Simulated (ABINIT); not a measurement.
# Beyond one shot: Rb2Te (Fm-3m), part 3 of 3

How far does self-consistency move the gap of Rb2Te (Fm-3m)?

ABINIT 10.8.3; LDA and many-body steps on it, plane waves. Known limits of the many-body steps: not at the basis limit; no spin-orbit coupling; coarse k mesh.

So far. Step 11 (evGW, cycle 1): Against G0W0 in ABINIT (2×2×2 mesh, 166 bands, screening to 106.1 eV, Godby-Needs plasmon pole), the gap moves by +0.520 eV. Step 14 (evGW, cycle 2): Against the cycle before, the gap moves by +0.047 eV.

### Step 15. Screening, 2×2×2 mesh, 166 bands, screening to 106.1 eV

This step: RPA screening on LDA, plane waves, norm-conserving pseudopotentials.

Input file run.abi:

```
acell 3*1.0 Angstrom
rprim 
  0.000000000000 4.281104429000 4.281104429000
  4.281104429000 0.000000000000 4.281104429000
  4.281104429000 4.281104429000 -0.000000000000
ntypat 2
znucl 37 52
natom 3
typat 1 1 2
xred 
  0.250000000000 0.250000000000 0.250000000000
  0.750000000000 0.750000000000 0.750000000000
  0.000000000000 0.000000000000 0.000000000000
pp_dirpath "pseudos"
pseudos "Rb.upf, Te.upf"
ecut 39
ngkpt 2 2 2
nshiftk 1
shiftk 0 0 0
kptopt 1
chksymbreak 0
istwfk *1
occopt 1
irdwfk 1
optdriver 3
nband 166
ecuteps 3.9
inclvkb 2
awtr 1
symchi 1
gwcalctyp 10
mbpt_sciss 1.831 eV
nqptdm 1
qptdm 
  0 0 0
indata_prefix "in"
outdata_prefix "out"
tmpdata_prefix "tmp"
```

Run with:

```sh
> OMP_NUM_THREADS=1 mpirun -n 8 abinit run.abi > log
```

Numbers of over 12 decimals in the logs are rounded to 6 here.

The program printed:

```text
.Version 10.8.3 of ABINIT. v10.8.2 released Aug 2026.

 Symmetries : space group Fm -3 m (#225); Bravais cF (face-center cubic)
[... echo of the input left out ...]
== DATASET  1 ==================================================================
-   mpi_nproc: 8, omp_nthreads: 1 (-1 if OMP is not activated)

--- !DatasetInfo
iteration_state: {dtset: 1, }
dimensions: {natom: 3, nkpt: 3, mband: 166, nsppol: 1, nspinor: 1, nspden: 1, mpw: 12339, }
cutoff_energies: {ecut:  39.0, pawecutdg:  -1.0, }
[...]
[... chi0 elements left out ...]
 For q-point:  0.000010 0.000020 0.000030
  dielectric constant =   3.4237
  dielectric constant without local fields =   4.1103

  Average fulfillment of the sum rule on Im[epsilon] for q-point    1 :     64.35  [%]
[... wings left out ...]
== END DATASET(S) ==============================================================
================================================================================

 -outvars: echo values of variables after computation  --------
           etotal      0.0000000000E+00
            nband         166
             nkpt           3
          spgroup         225
 [... the other variables as echoed above ...]

 Calculation completed.
```

It took 20 s on 8 MPI ranks of Arm Neoverse N1, shared host; peak memory 2.8 GiB.

Numbers from this step:

* ε∞ with local fields, on this mesh, along the program's q direction: 3.424
* the same without local fields: 4.110
* plasma frequency: 19.21 eV
* plane waves in the screening matrix: 387

This screening uses the functional's bands under a rigid shift, the mean opening of the cycle before.

### Step 16. Screening, 2×2×2 mesh, 166 bands, screening to 106.1 eV

This step: RPA screening on LDA from quasiparticle energies, plane waves, norm-conserving pseudopotentials.

run.abi: that of step 15 with these lines changed.

```diff
@@ -30,7 +30,8 @@
 symchi 1
+irdqps 1
 gwcalctyp 10
-mbpt_sciss 1.831 eV
-nqptdm 1
+nqptdm 2
 qptdm 
-  0 0 0
+  0.5000000000 0.0000000000 0.0000000000
+  0.5000000000 0.5000000000 0.0000000000
 indata_prefix "in"
```

Input file mrgscr.stdin:

```
2
merged
q0_SCR
out_SCR
1
```

Run with:

```sh
> OMP_NUM_THREADS=1 mpirun -n 8 abinit run.abi > log; mrgscr < mrgscr.stdin
```

The program printed:

```text
.Version 10.8.3 of ABINIT. v10.8.2 released Aug 2026.

 Symmetries : space group Fm -3 m (#225); Bravais cF (face-center cubic)
[... echo of the input left out ...]
== DATASET  1 ==================================================================
-   mpi_nproc: 8, omp_nthreads: 1 (-1 if OMP is not activated)

--- !DatasetInfo
iteration_state: {dtset: 1, }
dimensions: {natom: 3, nkpt: 3, mband: 166, nsppol: 1, nspinor: 1, nspden: 1, mpw: 12339, }
cutoff_energies: {ecut:  39.0, pawecutdg:  -1.0, }
[...]
q-point number  2        q = ( 0.500000, 0.500000, 0.000000) [r.l.u.]
--------------------------------------------------------------------------------
[... chi0 elements left out ...]
  Average fulfillment of the sum rule on Im[epsilon] for q-point    3 :     68.98  [%]

== END DATASET(S) ==============================================================
================================================================================

 -outvars: echo values of variables after computation  --------
           etotal      0.0000000000E+00
            nband         166
             nkpt           3
          spgroup         225
 [... the other variables as echoed above ...]

 Calculation completed.
```

It took 17 s on 8 MPI ranks; peak memory 2.5 GiB.

Numbers from this step:

```yaml
plasma_frequency: 19.21 eV
plane_waves_in_the_screening_matrix: 387
```

This screening reads the quasiparticle levels of the cycle before.

### Step 17. evGW, cycle 3

This step: evGW on LDA, plane waves, norm-conserving pseudopotentials.

run.abi: that of step 16 with these lines changed.

```diff
@@ -24,14 +24,20 @@
 irdwfk 1
-optdriver 3
+optdriver 4
 nband 166
-ecuteps 3.9
-inclvkb 2
-awtr 1
-symchi 1
-irdqps 1
 gwcalctyp 10
-nqptdm 2
-qptdm 
+ecutsigx 39
+symsigma 1
+nkptgw 3
+kptgw 
+  0.0000000000 0.0000000000 0.0000000000
   0.5000000000 0.0000000000 0.0000000000
   0.5000000000 0.5000000000 0.0000000000
+bdgw 
+  12 27
+  12 27
+  12 27
+ecuteps 3.9
+irdscr 1
+ppmodel 1
+irdqps 1
 indata_prefix "in"
```

Run with:

```sh
> OMP_NUM_THREADS=1 mpirun -n 8 abinit run.abi > log
```

The program printed:

```text
.Version 10.8.3 of ABINIT. v10.8.2 released Aug 2026.

 Symmetries : space group Fm -3 m (#225); Bravais cF (face-center cubic)
[... echo of the input left out ...]
== DATASET  1 ==================================================================
-   mpi_nproc: 8, omp_nthreads: 1 (-1 if OMP is not activated)

--- !DatasetInfo
iteration_state: {dtset: 1, }
dimensions: {natom: 3, nkpt: 3, mband: 166, nsppol: 1, nspinor: 1, nspden: 1, mpw: 12339, }
cutoff_energies: {ecut:  39.0, pawecutdg:  -1.0, }
[...]
Convergence of QP corrections
 >>>>> For spin  1 <<<<<
.  kptgw no:  1; Maximum DeltaE = (   0.000   0.000) for band index:  7
.  kptgw no:  2; Maximum DeltaE = (   0.003   0.000) for band index:  7
.  kptgw no:  3; Maximum DeltaE = (   0.003  -0.000) for band index:  7

== END DATASET(S) ==============================================================
================================================================================

 -outvars: echo values of variables after computation  --------
           etotal      0.0000000000E+00
            nband         166
             nkpt           3
          spgroup         225
 [... the other variables as echoed above ...]

 Calculation completed.
```

Run time: 66 s. Hardware: 8 MPI ranks; peak memory 5.4 GiB.

Numbers from this step:

- quasiparticle gap on the points computed: 3.486 eV
- gap of the density functional on the mesh: 1.648 eV
- k of the valence top: 0.5, 0.5, 0
- k of the conduction bottom: 0, 0, 0
- least direct quasiparticle gap on the computed points: 3.689 eV

Against the cycle before, the gap moves by +0.005 eV.

### Step 18. The runs together

Times are wall times on 8 MPI ranks of Arm Neoverse N1, shared host. The host was busy with other work, so they are no guide to cost. A run's time includes the screening step that it read.

```csv
run,mesh,bands,screening cutoff (eV),DFT gap (eV),gap on the mesh (eV),direct (eV),ε∞ used,time
G0W0,2×2×2,166,106.1,1.648,2.914,3.117,4.57,59 s
"evGW0, cycle 1",2×2×2,166,106.1,1.648,3.203,3.405,4.57,1.8 min
"evGW0, cycle 2",2×2×2,166,106.1,1.648,3.088,3.292,4.57,1.7 min
"evGW0, cycle 3",2×2×2,166,106.1,1.648,3.101,3.305,4.57,1.8 min
"evGW0, cycle 4",2×2×2,166,106.1,1.648,3.096,3.300,4.57,1.8 min
"evGW, cycle 1",2×2×2,166,106.1,1.648,3.434,3.637,3.59,1.7 min
"evGW, cycle 2",2×2×2,166,106.1,1.648,3.481,3.684,3.44,1.7 min
"evGW, cycle 3",2×2×2,166,106.1,1.648,3.486,3.689,3.42,1.7 min
```

### Step 19. Outcome

```yaml
g0w0: 2.914 eV
evgw0_cycle_1: 3.203 eV
evgw0_cycle_2: 3.088 eV
evgw0_cycle_3: 3.101 eV
evgw0_cycle_4: 3.096 eV
evgw_cycle_1: 3.434 eV
evgw_cycle_2: 3.481 eV
evgw_cycle_3: 3.486 eV
known_limits: not at the basis limit; no spin-orbit coupling; coarse k mesh
```

**Reading.** Only the bands that the input lists are updated; the others, empty or deep, keep the functional's energies or take a rigid shift. The evGW loop starts from the last levels of evGW0, so its cycles and time come on top of those. evGW0 ends at 3.10 eV, +0.18 eV from G0W0, after 4 cycles that took 4.5 min beside the first screening; the last moved the gap by 0.005 eV. evGW ends at 3.49 eV, +0.57 eV from G0W0, after 3 cycles that took 5.2 min beside the first screening; the last moved the gap by 0.005 eV. The first cycle of evGW0 takes the full correction, without the factor Z, so it overshoots the one-shot value. Bands and cutoff are finite, so the gap is not at the basis limit. The miss can reach some tenths of an eV and take either sign; the mesh is an error of its own. In the G0W0 runs levels were corrected at 2 k points alone, so a gap called «on the mesh» is the least over those, and an edge elsewhere would be missed. The 2×2×2 mesh is coarse for this cell, which bears on the long-range parts of exchange and screening. In the updated screening the q = 0 part is built from Kohn-Sham bands under a rigid shift, the other q from the quasiparticle levels. The many-body steps are scalar-relativistic: spin-orbit coupling is not in them.

[Paths, hosts, dates, memory and timing lines, banners, echoed tables and standing remarks are left out of the program output.]

[Logs are printed without paths, hosts, clocks, repeated set-up lines and the standing remarks that a program may print on its own settings, such as how far it seeks lower states.]

[Runs of the session that timed out or met a known fault of the program may be left out.]

[Hosts, paths, dates, database ids (printed as entryN), source tags and the programs' standing remarks are cut or masked in the printed files.]

[G0W0 gaps are taken among the corrected bands and points alone; a level outside them can change the order at an edge.]

[Where the unnamed code stands beside ABINIT at settings called matched, ABINIT's density can come from a denser mesh and the files from another edition; pairs whose starting gaps differed by over 0.03 eV were left out, so agreement reads better than it is.]
